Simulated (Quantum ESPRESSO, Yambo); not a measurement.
Planning a run of Yambo 5.3.0 on CaS (Oldhamite). The input:

```
HF_and_locXC
gw0
dyson
ppa
em1d
rim_cut
RandQpts= 1000000
RandGvec= 1 RL
EXXRLvcs= 56 Ry
VXCRLvcs= 224 Ry
Chimod= "HARTREE"
% BndsRnXp
 1 | 75 |
%
NGsBlkXp= 9 Ry
% LongDrXp
 1 | 1 | 1 |
%
% GbndRnge
 1 | 75 |
%
DysSolver= "n"
ExtendOut
PPAPntXp= 27.21138 eV
% QPkrange
 1 | 1 | 7 | 10 |
 7 | 7 | 7 | 10 |
%
```

The database entry behind the starting cell differs from later determinations by our own check (0.1 to 0.3 % short, probably kX units), so it need not match the best structure at ambient conditions.

```sh
OMP_NUM_THREADS=1 mpirun -n 4 yambo -F gw1.in -J gw1 -C gw1 > gw1.log
```

The stored states that it reads are on a 4×4×4 mesh. It takes space group Fm-3m (No. 225, cubic). Conventional cell: a = 5.686 Å, b = 5.686 Å, c = 5.686 Å, α = 90.00°, β = 90.00°, γ = 90.00°. Nearest to Ca lie 6 S at 2.84 Å. Nearest to S lie 6 Ca at 2.84 Å. Farther neighbours and most contacts between anions are not listed.

How long will it take on 4 MPI ranks of Intel Xeon Platinum 8259CL at 2.50GHz (Skylake/Cascade Lake), shared host, and how much memory?

It took 39 s; on shared hardware allow 19 s to 78 s. Peak host memory was 1.3 GiB.

The screening grows as filled bands × empty bands × pairs of k points, times the square of the screening basis for the matrix.

[Paths, hosts, dates, memory and timing lines, banners, echoed tables and standing remarks are left out of the program output.]

[Logs are printed without paths, hosts, clocks, repeated set-up lines and the standing remarks that a program may print on its own settings, such as how far it seeks lower states.]

[Runs of the session that timed out or met a known fault of the program may be left out.]

[Hosts, paths, dates, database ids (printed as entryN), source tags and the programs' standing remarks are cut or masked in the printed files.]

[This study's Quantum ESPRESSO runs used version 7.5.]
